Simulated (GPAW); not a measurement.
# A resonance of the Mg K edge of MgSe (F-43m) against bond length

The cell was scaled uniformly, with the atoms at fixed fractional places, and the Mg K spectrum of atom 2 (4 Se at 2.57 Å (tetrahedral, site symmetry -43m) at V × 1) was computed each time (GPAW, LDA, full core hole (charged cell), 8-atom cell with 5.9 Å between holes, 4×4×4 k points, dipole transitions, Gaussian full width 0.9 eV up to 4 eV, rising linearly to 3.5 eV at 25 eV). One of the maxima over 12 eV that can be followed through the series is drawn at random; its energy counts from each run's own zero, the lowest empty level, and is refined by a parabola through three grid points.

| volume | nearest distance R (Å) | maximum (eV) |
| --- | --- | --- |
| V × 0.91 | 2.492 | 16.93 |
| V × 0.97 | 2.545 | 16.57 |
| V × 1 | 2.571 | 16.41 |
| V × 1.03 | 2.597 | ? |

Question: A scattering resonance should follow E = a + b/R². Fit this to the given rows and predict the maximum at V × 1.03.

With x = 1/R²: 0.16103, 0.15439 and 0.15128 Å⁻², mean 0.15557; the mean of E is 16.637 eV. Σ(x − x̄)(E − Ē) = 0.002653 and Σ(x − x̄)² = 4.961e-05, so b = 53.5 eV Å² and a = 16.637 − 53.5 × 0.15557 = 8.32 eV. The line passes the given rows within 0.00 eV. At R = 2.597 Å, x = 0.14827 and E = 16.25 eV. The run gives 16.26 eV: the extrapolation misses by -0.01 eV, against a total move of 0.67 eV over the series. The offset a shouldn't be read as the rule's energy origin: the zero itself moves with volume. Over so small a range of R any smooth trend fits this form. The holes are only 5.9 Å apart, so the shape is probably not converged with cell size; no larger cell was run here. The mesh is coarse (0.26 Å⁻¹ between points), so small maxima may be mesh ripples.

Wall times in the study that this comes from, which may hold more runs than are used here (GPAW, LDA, MgSe, cutoff 430 eV), all on 2 MPI ranks of Arm Neoverse V1, shared host:

| run | atoms | k-mesh | spectrum's k-mesh | empty bands | core hole | wall time |
| --- | --- | --- | --- | --- | --- | --- |
| SCF | 2 | 7×7×7 | – | – | – | 6.5 s |
| core-level spectrum | 8 | 3×3×3 | 4×4×4 | 127 | FCH | 1.7 min |
| core-level spectrum | 8 | 3×3×3 | 4×4×4 | 116 | FCH | 84 s |
| core-level spectrum | 8 | 3×3×3 | 4×4×4 | 124 | FCH | 1.7 min |
| core-level spectrum | 8 | 3×3×3 | 4×4×4 | 131 | FCH | 1.8 min |

[Hosts, paths, dates, database ids (printed as entryN), source tags and the programs' standing remarks are cut or masked in the printed files.]

[Lists of maxima count a maximum above −3 eV only where it reaches 4 % of the highest in the window and stands out from its surroundings by 2 % of it (1.5 % where it reaches 55 %); shoulders and weaker maxima are passed over, and of the rest the first, up to two pre-edge ones and the few strongest are named.]
